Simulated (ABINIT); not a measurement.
# Li2O (Fm-3m): G0W0 in ABINIT against the k mesh, part 2 of 2

How does the gap of Li2O (Fm-3m) converge in the k mesh?

ABINIT 10.8.3; LDA and many-body steps on it, plane waves. Known limits of the many-body steps: not at the basis limit; coarse k mesh.

So far. Step 4 (Empty states on the mesh, 6×6×6 mesh, 28 bands): On this mesh the gap is 4.840 eV. Step 5 (Screening, 2×2×2 mesh, 24 bands, screening to 130.6 eV): Local fields lower ε∞ by 8 %. On a Γ-centred mesh this coarse the value itself is usually too large, while a short band sum pulls it down.

### 8. 4×4×4

The self-energy is evaluated for the states that the input lists, and the levels follow from it, in one-shot runs by the linearised quasiparticle equation.

This step: G0W0 on LDA, plane waves, norm-conserving pseudopotentials.

File run.abi:

```
acell 3*1.0 Angstrom
rprim 
  0.000000000000 2.305000000000 2.305000000000
  2.305000000000 0.000000000000 2.305000000000
  2.305000000000 2.305000000000 0.000000000000
ntypat 2
znucl 3 8
natom 3
typat 1 1 2
xred 
  0.250000000000 0.250000000000 0.250000000000
  0.750000000000 0.750000000000 0.750000000000
  0.000000000000 0.000000000000 0.000000000000
pp_dirpath "pseudos"
pseudos "Li.upf, O.upf"
ecut 36
ngkpt 4 4 4
nshiftk 1
shiftk 0 0 0
kptopt 1
chksymbreak 0
istwfk *1
occopt 1
irdwfk 1
optdriver 4
nband 24
gwcalctyp 0
ecutsigx 36
symsigma 1
nkptgw 2
kptgw 
  0.0000000000 0.0000000000 0.0000000000
  0.5000000000 0.5000000000 0.0000000000
bdgw 
  4 10
  5 9
ecuteps 4.8
irdscr 1
ppmodel 1
indata_prefix "in"
outdata_prefix "out"
tmpdata_prefix "tmp"
```

The run is started by

```bash
OMP_NUM_THREADS=1 mpirun -n 4 abinit run.abi > log
```

Numbers of over 12 decimals in the logs are rounded to 6 here.

Output:

```text
.Version 10.8.3 of ABINIT. v10.8.2 released Aug 2026.

 Symmetries : space group Fm -3 m (#225); Bravais cF (face-center cubic)
[... echo of the input left out ...]
== DATASET  1 ==================================================================
-   mpi_nproc: 4, omp_nthreads: 1 (-1 if OMP is not activated)

--- !DatasetInfo
iteration_state: {dtset: 1, }
dimensions: {natom: 3, nkpt: 8, mband: 24, nsppol: 1, nspinor: 1, nspden: 1, mpw: 1724, }
cutoff_energies: {ecut:  36.0, pawecutdg:  -1.0, }
electrons: {nelect:   1.20000000E+01, charge:   0.00000000E+00, occopt:   1.00000000E+00, tsmear:   1.00000000E-02, }

 SIGMA: Calculation of the GW corrections

 Based on a program developped by R.W. Godby, V. Olevano, G. Onida, and L. Reining.
 Incorporated in ABINIT by V. Olevano, G.-M. Rignanese, and M. Torrent.
.Using double precision arithmetic ; gwpc =  8

[... cell and pseudopotentials left out ...]
--------------------------------------------------------------------------------

 ==== K-mesh for the wavefunctions ====
 Number of points in the irreducible wedge :     8
[... list of points left out ...]
 Together with 48 symmetry operations and time-reversal symmetry
 yields    64 points in the full Brillouin Zone.

 ==== Q-mesh for screening function ====
 Number of points in the irreducible wedge :     8
[... list of points left out ...]
 Together with 48 symmetry operations and time-reversal symmetry
 yields    64 points in the full Brillouin Zone.

 vcoul_init : cutoff-mode = AUXILIARY_FUNCTION
 q-points for optical limit:   1
     1)      0.000010    0.000020    0.000030
 setmesh: FFT mesh size selected  =    36x   36x   36
          total number of points  =        46656

 Number of electrons calculated from density =   12.0000; Expected =   12.0000
[...]
number of omega for Sigma on real axis              0
 max omega for Sigma on real axis  [eV]           0.00
 zcut for avoiding poles [eV]                     0.10

 EPSILON^-1 parameters (SCR file):
 dimension of the eps^-1 matrix on file             65
 dimension of the eps^-1 matrix used                65
 number of plane-waves for wavefunctions          1687
 number of bands                                    24
 number of q-points in IBZ                           8
 number of frequencies                               2
 number of real frequencies                          1
 number of imag frequencies                          1

 matrix elements of self-energy operator (all in [eV])

 Perturbative Calculation

--- !SelfEnergy_ee
iteration_state: {dtset: 1, }
kpoint     : [   0.000,    0.000,    0.000, ]
spin       : 1
KS_gap     :    5.307
QP_gap     :    7.712
Delta_QP_KS:    2.406
data: !SigmaeeData |
     Band     E0 <VxcDFT>   SigX SigC(E0)      Z dSigC/dE  Sig(E)    E-E0       E
        4   0.575 -19.074 -24.686   4.407   0.791  -0.264 -20.027  -0.953  -0.378
        5   0.575 -19.074 -24.686   4.407   0.791  -0.264 -20.027  -0.953  -0.378
        6   0.575 -19.074 -24.686   4.407   0.791  -0.264 -20.027  -0.953  -0.378
[...]
--- !SelfEnergy_ee
iteration_state: {dtset: 1, }
kpoint     : [   0.500,    0.500,    0.000, ]
spin       : 1
KS_gap     :    6.272
QP_gap     :    8.902
Delta_QP_KS:    2.630
data: !SigmaeeData |
     Band     E0 <VxcDFT>   SigX SigC(E0)      Z dSigC/dE  Sig(E)    E-E0       E
[...]
8  13.891 -12.976  -5.959  -3.972   0.815  -0.227 -10.493   2.482  16.374
        9  13.891 -12.976  -5.959  -3.972   0.815  -0.227 -10.493   2.482  16.374

== END DATASET(S) ==============================================================
================================================================================

 -outvars: echo values of variables after computation  --------
           etotal      0.0000000000E+00
            nband          24
             nkpt           8
          spgroup         225
 [... the other variables as echoed above ...]

 Calculation completed.
```

Elapsed: 2.1 s, on 4 MPI ranks of Intel Xeon 6975P-C (Granite Rapids), shared host; peak memory 0.12 GiB; 7.4 s of CPU time.

Numbers from this step:

```yaml
g0w0_gap_on_the_points_computed: 7.265 eV
starting_gap_on_the_mesh: 4.840 eV
k_of_the_valence_top: 0, 0, 0
k_of_the_conduction_bottom: 0.5, 0.5, 0
z_at_the_valence_top: 0.791
z_at_the_conduction_bottom: 0.859
least_direct_g0w0_gap_on_the_computed_points: 7.712 eV
```

The gap on the mesh goes from 4.84 eV to 7.26 eV, a correction of +2.42 eV.

### 9. Screening, 6×6×6 mesh, 24 bands, screening to 130.6 eV

This step: RPA screening on LDA, plane waves, norm-conserving pseudopotentials.

Edit run.abi of step 8 so:

```diff
@@ -16,3 +16,3 @@
 ecut 36
-ngkpt 4 4 4
+ngkpt 6 6 6
 nshiftk 1
@@ -24,17 +24,8 @@
 irdwfk 1
-optdriver 4
+optdriver 3
 nband 24
-gwcalctyp 0
-ecutsigx 36
-symsigma 1
-nkptgw 2
-kptgw 
-  0.0000000000 0.0000000000 0.0000000000
-  0.5000000000 0.5000000000 0.0000000000
-bdgw 
-  4 10
-  5 9
 ecuteps 4.8
-irdscr 1
-ppmodel 1
+inclvkb 2
+awtr 1
+symchi 1
 indata_prefix "in"
```

Output:

```text
.Version 10.8.3 of ABINIT. v10.8.2 released Aug 2026.

 Symmetries : space group Fm -3 m (#225); Bravais cF (face-center cubic)
[... echo of the input left out ...]
== DATASET  1 ==================================================================
-   mpi_nproc: 4, omp_nthreads: 1 (-1 if OMP is not activated)

--- !DatasetInfo
iteration_state: {dtset: 1, }
dimensions: {natom: 3, nkpt: 16, mband: 24, nsppol: 1, nspinor: 1, nspden: 1, mpw: 1724, }
cutoff_energies: {ecut:  36.0, pawecutdg:  -1.0, }
[...]
--------------------------------------------------------------------------------
[... chi0 elements left out ...]
 For q-point:  0.000010 0.000020 0.000030
  dielectric constant =   2.7801
  dielectric constant without local fields =   3.0111

  Average fulfillment of the sum rule on Im[epsilon] for q-point    1 :     32.18  [%]
[... wings left out ...]
  q-point number  2        q = ( 0.166667, 0.000000, 0.000000) [r.l.u.]
--------------------------------------------------------------------------------
[... chi0 elements left out ...]
  Average fulfillment of the sum rule on Im[epsilon] for q-point    2 :     59.84  [%]

 [... 14 further q-points ...]
```

Wall time 8.8 s (4 MPI ranks); peak memory 0.52 GiB.

Numbers from this step:

| Item | Value |
| --- | --- |
| ε∞ with local fields, on this mesh, along the program's q direction | 2.780 |
| the same without local fields | 3.011 |
| plasma frequency | 25.99 eV |
| plane waves in the screening matrix | 65 |

### 10. 6×6×6

This step: G0W0 on LDA, plane waves, norm-conserving pseudopotentials.

Edit run.abi of step 9 so:

```diff
@@ -24,8 +24,17 @@
 irdwfk 1
-optdriver 3
+optdriver 4
 nband 24
+gwcalctyp 0
+ecutsigx 36
+symsigma 1
+nkptgw 2
+kptgw 
+  0.0000000000 0.0000000000 0.0000000000
+  0.5000000000 0.5000000000 0.0000000000
+bdgw 
+  4 10
+  5 9
 ecuteps 4.8
-inclvkb 2
-awtr 1
-symchi 1
+irdscr 1
+ppmodel 1
 indata_prefix "in"
```

Output:

```text
.Version 10.8.3 of ABINIT. v10.8.2 released Aug 2026.

 Symmetries : space group Fm -3 m (#225); Bravais cF (face-center cubic)
[... echo of the input left out ...]
== DATASET  1 ==================================================================
-   mpi_nproc: 4, omp_nthreads: 1 (-1 if OMP is not activated)

--- !DatasetInfo
iteration_state: {dtset: 1, }
dimensions: {natom: 3, nkpt: 16, mband: 24, nsppol: 1, nspinor: 1, nspden: 1, mpw: 1724, }
cutoff_energies: {ecut:  36.0, pawecutdg:  -1.0, }
[...]
Band     E0 <VxcDFT>   SigX SigC(E0)      Z dSigC/dE  Sig(E)    E-E0       E
[...]
8  13.891 -12.976  -5.959  -3.997   0.816  -0.226 -10.513   2.464  16.355
        9  13.891 -12.976  -5.959  -3.997   0.816  -0.226 -10.513   2.464  16.355

== END DATASET(S) ==============================================================
================================================================================

 -outvars: echo values of variables after computation  --------
           etotal      0.0000000000E+00
            nband          24
             nkpt          16
          spgroup         225
 [... the other variables as echoed above ...]

 Calculation completed.
```

The job ended after 2.5 s (4 MPI ranks; peak memory 0.17 GiB; 8.8 s of CPU time).

Numbers from this step:

- G0W0 gap on the points computed: 7.276 eV
- starting gap on the mesh: 4.840 eV
- k of the valence top: 0, 0, 0
- k of the conduction bottom: 0.5, 0.5, 0
- least direct G0W0 gap on the computed points: 7.716 eV

Against the run before, the gap moves by +0.011 eV.

### 11. The runs together

Times are wall times on 4 MPI ranks of Intel Xeon 6975P-C (Granite Rapids), shared host, good to a factor of about two. A run's time includes the screening step that it read.

```csv
run,mesh,bands,screening cutoff (eV),DFT gap (eV),gap on the mesh (eV),direct (eV),ε∞ used,time
2×2×2,2×2×2,24,130.6,4.840,6.922,7.411,3.78,3.5 s
4×4×4,4×4×4,24,130.6,4.840,7.265,7.712,2.82,4.9 s
6×6×6,6×6×6,24,130.6,4.840,7.276,7.716,2.78,11 s
```

### 12. Outcome

| Property | Result |
| --- | --- |
| 2×2×2 | 6.922 eV |
| 4×4×4 | 7.265 eV |
| 6×6×6 | 7.276 eV |
| known limits | not at the basis limit; coarse k mesh |

What this shows: The setting moved: k mesh. From 2×2×2 to 6×6×6 the gap moves by +0.35 eV, for 3.2 times the time. The last step still moves it by +0.011 eV. Bands and screening cutoff are coupled, so a series along one setting does not show full convergence. Bands and cutoff are finite, so the gap is not at the basis limit. The miss can reach some tenths of an eV and take either sign; the mesh is an error of its own. In the G0W0 runs levels were corrected at 2 k points alone, so a gap called «on the mesh» is the least over those, and an edge elsewhere would be missed. The 2×2×2 mesh is coarse for this cell, which bears on the long-range parts of exchange and screening.

[Paths, hosts, dates, memory and timing lines, banners, echoed tables and standing remarks are left out of the program output.]

[Logs are printed without paths, hosts, clocks, repeated set-up lines and the standing remarks that a program may print on its own settings, such as how far it seeks lower states.]

[Runs of the session that timed out or met a known fault of the program may be left out.]

[Hosts, paths, dates, database ids (printed as entryN), source tags and the programs' standing remarks are cut or masked in the printed files.]

[G0W0 gaps are taken among the corrected bands and points alone; a level outside them can change the order at an edge.]

[Where the unnamed code stands beside ABINIT at settings called matched, ABINIT's density can come from a denser mesh and the files from another edition; pairs whose starting gaps differed by over 0.03 eV were left out, so agreement reads better than it is.]
